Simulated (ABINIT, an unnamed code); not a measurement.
# W (Tungsten): phonons and their coupling to the electrons, part 4 of 6

Aim: phonons of metallic W (Tungsten) and how strongly they couple to the electrons.

ABINIT 10.8.3; DFT PBE, scalar-relativistic, plane waves, PseudoDojo norm-conserving pseudopotentials.

So far. Step 7 (Dispersion): All branches are real along the path. Step 8 (Density of states): At 300 K the heat capacity has reached 95 % of the Dulong-Petit value. The relaxed cell has a = 3.184 Å (conventional setting).

## Step 10: Coupling on the Fermi surface

The double-delta sum over the Fermi surface is done by tetrahedra, which need no width.

Contents of eph.abi:

```
# electron-phonon driver
optdriver 7
eph_task 1
getwfk_filepath "nscfo_WFK"
getddb_filepath "all_DDB"
getdvdb_filepath "all_DVDB"
ddb_ngqpt 4 4 4
eph_intmeth 2
eph_fsewin 0.15
symdynmat 0
dipdip 0
dipquad 0
quadquad 0
ph_ngqpt 12 12 12
ph_nqshift 1
ph_qshift 0.0 0.0 0.0
ph_intmeth 1
ph_smear 3.0 meV
ph_ndivsm 8
ph_nqpath 6
ph_qpath 
    0.0 0.0 0.0
    0.5 -0.5 0.5
    0.0 0.0 0.5
    0.0 0.0 0.0
    0.25 0.25 0.25
    0.5 -0.5 0.5
prtphdos 0

# basis, mesh and filling
ecut 31.0
ngkpt 32 32 32
nshiftk 1
shiftk 0.0 0.0 0.0
istwfk *1
occopt 7
tsmear 0.01
nband 13
nstep 100
diemac 1000000.0
prtebands 0
prtgsr 0

# cell and atoms
acell 3*1.0 Angstrom
rprim 
    -1.59179952 1.59179952 1.59179952
    1.59179952 -1.59179952 1.59179952
    1.59179952 1.59179952 -1.59179952
ntypat 1
znucl 74
natom 1
typat 1
xred 
    0.0 0.0 0.0
pp_dirpath "./pseudo"
pseudos "W.upf"
```

The run is started by

```bash
$ mrgdv merge all_DVDB dfpt_gammao_POT1 dfpt_qo_DS1_POT1 dfpt_qo_DS1_POT2 dfpt_qo_DS2_POT1 dfpt_qo_DS2_POT2 dfpt_qo_DS3_POT1 dfpt_qo_DS3_POT3 dfpt_qo_DS4_POT1 dfpt_qo_DS5_POT1 dfpt_qo_DS6_POT1 dfpt_qo_DS6_POT3 dfpt_qo_DS7_POT1
$ OMP_NUM_THREADS=1 mpirun -n 16 abinit eph.abi > eph.log
```

eph.abo, the main output file:

```text
[banners, grids, parts of the stress and lines that vanish by symmetry left out]
- input  file    -> eph.abi
- output file    -> eph.abo
- root for input  files -> ephi
- root for output files -> epho

 Symmetries : space group Im -3 m (#229); Bravais cI (body-center cubic)
================================================================================
 Values of the parameters that define the memory need of the present run
     intxc =       0    ionmov =       0      iscf =       7    lmnmax =       8
     lnmax =       8     mgfft =      30  mpssoang =       4    mqgrid =    3001
     natom =       1  nloc_mem =       1    nspden =       1   nspinor =       1
    nsppol =       1      nsym =      48    n1xccc =    2501    ntypat =       1
    occopt =       7   xclevel =       2
-    mband =          13        mffmem =           1         mkmem =          57
       mpw =         935          nfft =       27000          nkpt =         897
================================================================================
================================================================================

--------------------------------------------------------------------------------
------------- Echo of variables that govern the present computation ------------
--------------------------------------------------------------------------------
-
- outvars: echo of selected default values
-   iomode0 =  0 , fftalg0 =312 , wfoptalg0 =  0
-
- outvars: echo of global parameters not present in the input file
-  max_nthreads =    1
-
 -outvars: echo values of preprocessed input variables --------
            acell      1.8897261259E+00  1.8897261259E+00  1.8897261259E+00 Bohr
              amu      1.83850000E+02
        ddb_ngqpt        4    4    4
           dipdip           0
          dipquad           0
             ecut      3.10000000E+01 Hartree
       eph_fsewin      1.50000000E-01 Hartree
-          fftalg         312
           istwfk        1    0    0    0    0    0    0    0    0    0
                         0    0    0    0    0    0    1    0    0    0
                         0    0    0    0    0    0    0    0    0    0
                         0    0    0    0    0    0    0    0    0    0
                         0    0    0    0    0    0    0    0    0    0
                       outvar_i_n : Printing only first  50 k-points.
              ixc     -101130
              kpt      0.00000000E+00  0.00000000E+00  0.00000000E+00
                       3.12500000E-02  0.00000000E+00  0.00000000E+00
                       6.25000000E-02  0.00000000E+00  0.00000000E+00
                       9.37500000E-02  0.00000000E+00  0.00000000E+00
                       [...]
                       outvar_i_n : Printing only first  50 k-points.
         kptrlatt       32    0    0      0   32    0      0    0   32
          kptrlen      1.66723893E+02
P           mkmem          57
            natom           1
            nband          13
            ngfft          30      30      30
             nkpt         897
            nstep         100
             nsym          48
           ntypat           1
              occ      2.000000  2.000000  2.000000  2.000000  2.000000  2.000000
                       2.000000  0.000000  0.000000  0.000000  0.000000  0.000000
                       0.000000
                       2.000000  2.000000  2.000000  2.000000  2.000000  2.000000
                       [...]
                       prtocc : prtvol=0, do not print more k-points.
           occopt           7
        optdriver           7
       ph_intmeth        1
        ph_ndivsm           8
         ph_ngqpt       12   12   12
        ph_nqpath           6
         ph_smear      1.10247967E-04 Hartree
        prtebands           0
           prtgsr           0
         prtphdos           0
         quadquad           0
            rprim     -1.5917995200E+00  1.5917995200E+00  1.5917995200E+00
                       1.5917995200E+00 -1.5917995200E+00  1.5917995200E+00
                       1.5917995200E+00  1.5917995200E+00 -1.5917995200E+00
          spgroup         229
        symdynmat        0
           symrel      1  0  0   0  1  0   0  0  1      -1  0  0   0 -1  0   0  0 -1
                      -1 -1 -1   0  0  1   0  1  0       1  1  1   0  0 -1   0 -1  0
                       0  1  0   1  0  0  -1 -1 -1       0 -1  0  -1  0  0   1  1  1
                       0  0  1  -1 -1 -1   1  0  0       0  0 -1   1  1  1  -1  0  0
                       [...]
            typat      1
              wtk        0.00003    0.00037    0.00037    0.00037    0.00037    0.00037
                         0.00037    0.00037    0.00037    0.00037    0.00037    0.00037
                         0.00037    0.00037    0.00037    0.00037    0.00018    0.00073
                         0.00146    0.00146    0.00146    0.00146    0.00146    0.00146
                       [...]
                       outvars : Printing only first  50 k-points.
            znucl       74.00000

================================================================================

 chkinp: Checking input parameters for consistency.

================================================================================
== DATASET  1 ==================================================================
-   mpi_nproc: 16, omp_nthreads: 1 (-1 if OMP is not activated)

--- !DatasetInfo
iteration_state: {dtset: 1, }
dimensions: {natom: 1, nkpt: 897, mband: 13, nsppol: 1, nspinor: 1, nspden: 1, mpw: 935, }
cutoff_energies: {ecut:  31.0, pawecutdg:  -1.0, }
electrons: {nelect:   1.40000000E+01, charge:   0.00000000E+00, occopt:   7.00000000E+00, tsmear:   1.00000000E-02, }
meta: {optdriver: 7, eph_task: 1, }
...

 mkfilename: getwfk from: nscfo_WFK

 mkfilename: getddb from: all_DDB

 mkfilename: getdvdb from: all_DVDB

- Reading GS states from WFK file: nscfo_WFK
- Reading DDB from file: all_DDB
- Reading DVDB from file: all_DVDB

  ==== Info on the Cryst% object ====
 Real(R)+Recip(G) space primitive vectors, cartesian coordinates (Bohr,Bohr^-1):
 R(1)= -3.0080651  3.0080651  3.0080651  G(1)=  0.0000000  0.1662198  0.1662198
 R(2)=  3.0080651 -3.0080651  3.0080651  G(2)=  0.1662198  0.0000000  0.1662198
 R(3)=  3.0080651  3.0080651 -3.0080651  G(3)=  0.1662198  0.1662198  0.0000000
 Unit cell volume ucvol=  1.0887338E+02 bohr^3
 Angles (23,13,12)=  1.09471221E+02  1.09471221E+02  1.09471221E+02 degrees
 Time-reversal symmetry is present
 Reduced atomic positions [iatom, xred, symbol]:
    1)    0.0000000  0.0000000  0.0000000   W

 DDB file with 8 blocks has been read.
- Cannot find dielectric tensor and Born effective charges in DDB file: all_DDB
 Values initialized with zeros.
- Cannot find quadrupole tensor in DDB file: all_DDB
 Values initialized with zeros.
       Homogeneous q point set in the B.Z.
 Grid q points  :       64
  1)   0.00000000E+00  0.00000000E+00  0.00000000E+00
  2)   2.50000000E-01  0.00000000E+00  0.00000000E+00
  3)   5.00000000E-01  0.00000000E+00  0.00000000E+00
  4)  -2.50000000E-01  0.00000000E+00  0.00000000E+00
  5)   0.00000000E+00  2.50000000E-01  0.00000000E+00
  6)   2.50000000E-01  2.50000000E-01  0.00000000E+00
  7)   5.00000000E-01  2.50000000E-01  0.00000000E+00
  8)  -2.50000000E-01  2.50000000E-01  0.00000000E+00
  9)   0.00000000E+00  5.00000000E-01  0.00000000E+00
 10)   2.50000000E-01  5.00000000E-01  0.00000000E+00
 11)   5.00000000E-01  5.00000000E-01  0.00000000E+00
 12)  -2.50000000E-01  5.00000000E-01  0.00000000E+00
 13)   0.00000000E+00 -2.50000000E-01  0.00000000E+00
 14)   2.50000000E-01 -2.50000000E-01  0.00000000E+00
[...]
58)   2.50000000E-01  5.00000000E-01 -2.50000000E-01
 59)   5.00000000E-01  5.00000000E-01 -2.50000000E-01
 60)  -2.50000000E-01  5.00000000E-01 -2.50000000E-01
 61)   0.00000000E+00 -2.50000000E-01 -2.50000000E-01
 62)   2.50000000E-01 -2.50000000E-01 -2.50000000E-01
 63)   5.00000000E-01 -2.50000000E-01 -2.50000000E-01
 64)  -2.50000000E-01 -2.50000000E-01 -2.50000000E-01

 The interatomic forces have been obtained

--- Pseudopotential description ------------------------------------------------
- pspini: atom type   1  psp file is ./pseudo/W.upf

   1.63903531E+02                                ecore*ucvol(ha*bohr**3)
--------------------------------------------------------------------------------

 Linear tetrahedron method.
 Mesh step:  10.0 (meV) with npts: 10470
 From emin: -60.5 to emax:  44.1 (eV)
 Number of k-points in the IBZ: 897
 Fermi level:   1.91981946E+01 (eV)
 Total electron DOS at Fermi level in states/eV:   4.07354169E-01
 Total number of electrons at eF:   14.0

- Writing electron DOS to file: epho_EDOS

 ==== Fermi surface info ====
 FS integration done with tetrahedron method
 Total number of k-points in the full mesh: 32768
 For spin: 1
    Number of BZ k-points close to the Fermi surface: 32725 [ 99.9 %]
    Maximum number of bands crossing the Fermi level: 6
    min band: 5
    Max band: 10

 q-point =    0.000000E+00    0.000000E+00    0.000000E+00
 Mode number    Frequency (Ha)  Linewidth (Ha)  Lambda(q,n)
    1        0.000000E+00    0.000000E+00    0.000000E+00
    2        0.000000E+00    0.000000E+00    0.000000E+00
    3        0.000000E+00    0.000000E+00    0.000000E+00

 q-point =    2.500000E-01    0.000000E+00    0.000000E+00
 Mode number    Frequency (Ha)  Linewidth (Ha)  Lambda(q,n)
    1        4.468999E-04    4.784646E-07    6.879496E-02
    2        4.494264E-04    1.549845E-07    2.203425E-02
    3        7.286395E-04    2.368493E-06    1.281073E-01

 q-point =    5.000000E-01    0.000000E+00    0.000000E+00
 Mode number    Frequency (Ha)  Linewidth (Ha)  Lambda(q,n)
    1        5.916145E-04    4.419448E-06    3.625915E-01
    2        6.624198E-04    4.797418E-07    3.139555E-02
    3        9.861947E-04    6.535988E-06    1.929804E-01

 q-point =    2.500000E-01    2.500000E-01    0.000000E+00
 Mode number    Frequency (Ha)  Linewidth (Ha)  Lambda(q,n)
    1        6.640119E-04    6.489611E-07    4.226630E-02
    2        7.466942E-04    4.012701E-07    2.066705E-02
    3        8.825041E-04    3.276007E-07    1.207921E-02

 q-point =    2.500000E-01    2.500000E-01    2.500000E-01
 Mode number    Frequency (Ha)  Linewidth (Ha)  Lambda(q,n)
    1        8.030906E-04    1.049013E-06    4.670667E-02
    2        8.030906E-04    1.049014E-06    4.670671E-02
[...]
q-point =   -2.500000E-01    2.500000E-01    2.500000E-01
 Mode number    Frequency (Ha)  Linewidth (Ha)  Lambda(q,n)
[...]
3        8.898486E-04    5.266971E-06    1.910100E-01

 q-point =    5.000000E-01    5.000000E-01    2.500000E-01
 Mode number    Frequency (Ha)  Linewidth (Ha)  Lambda(q,n)
    1        6.897313E-04    3.035979E-06    1.832594E-01
    2        8.065514E-04    6.108428E-07    2.696451E-02
    3        9.101646E-04    1.259637E-07    4.366494E-03

 q-point =    5.000000E-01    5.000000E-01    5.000000E-01
 Mode number    Frequency (Ha)  Linewidth (Ha)  Lambda(q,n)
    1        7.956217E-04    2.085850E-06    9.462307E-02
    2        7.956217E-04    2.085787E-06    9.462022E-02
    3        7.956217E-04    2.214049E-06    1.004388E-01

 lambda=   0.2260

== END DATASET(S) ==============================================================
================================================================================

 -outvars: echo values of variables after computation
            acell      1.8897261259E+00  1.8897261259E+00  1.8897261259E+00 Bohr
           etotal      0.0000000000E+00
            fcart      0.0000000000E+00  0.0000000000E+00  0.0000000000E+00
           strten      0.0000000000E+00  0.0000000000E+00  0.0000000000E+00
================================================================================
```

Hardware: 16 MPI ranks of Arm Neoverse V2, shared host.

Read from the output:

```
electron-phonon coupling constant                   : 0.226
density of states at the Fermi level                : 0.4074 states/eV/cell
logarithmic mean frequency weighted by the coupling : 215.9 K
```

Couplings of single modes at the solved wavevectors; frequencies and widths converted from Hartree. Mode couplings:

```
  q (fractions)  mode  frequency (cm⁻¹)  lambda  linewidth (GHz)
       0.25 0 0     1              98.1  0.0688             3.15
       0.25 0 0     2              98.6   0.022             1.02
       0.25 0 0     3             159.9  0.1281            15.58
        0.5 0 0     1             129.8  0.3626            29.08
        0.5 0 0     2             145.4  0.0314             3.16
        0.5 0 0     3             216.4   0.193               43
    0.25 0.25 0     1             145.7  0.0423             4.27
    0.25 0.25 0     2             163.9  0.0207             2.64
    0.25 0.25 0     3             193.7  0.0121             2.16
 0.25 0.25 0.25     1             176.3  0.0467              6.9
 0.25 0.25 0.25     2             176.3  0.0467              6.9
 0.25 0.25 0.25     3             176.3  0.0447              6.6
-0.25 0.25 0.25     1               131  0.1858            15.17
-0.25 0.25 0.25     2               131  0.1858            15.17
-0.25 0.25 0.25     3             195.3   0.191            34.66
   0.5 0.5 0.25     1             151.4  0.1833            19.98
   0.5 0.5 0.25     2               177   0.027             4.02
   0.5 0.5 0.25     3             199.8  0.0044             0.83
    0.5 0.5 0.5     1             174.6  0.0946            13.72
    0.5 0.5 0.5     2             174.6  0.0946            13.72
    0.5 0.5 0.5     3             174.6  0.1004            14.57
```

ω_log is not in the output file: it is worked out here from the mode couplings with the weights of the stars. The run also writes an interpolated α²F; it is smeared by 3 meV, which distorts soft spectra, and is not used here.

λ sums to 0.23 on the q mesh, where the acoustic modes at Γ count as zero; the strongest single coupling, 0.36, is that of mode 1 at q = (0.5 0 0) (the Gaussian sums give totals of 0.38 and 0.38).

(Continued in part 5 of 6.)

[Host names and launcher messages were left out of these logs when they were recorded.]

[Logs are printed without paths, hosts, clocks, repeated set-up lines and the standing remarks that a program may print on its own settings, such as how far it seeks lower states.]

[Hosts, paths, dates, database ids (printed as entryN), source tags and the programs' standing remarks are cut or masked in the printed files.]
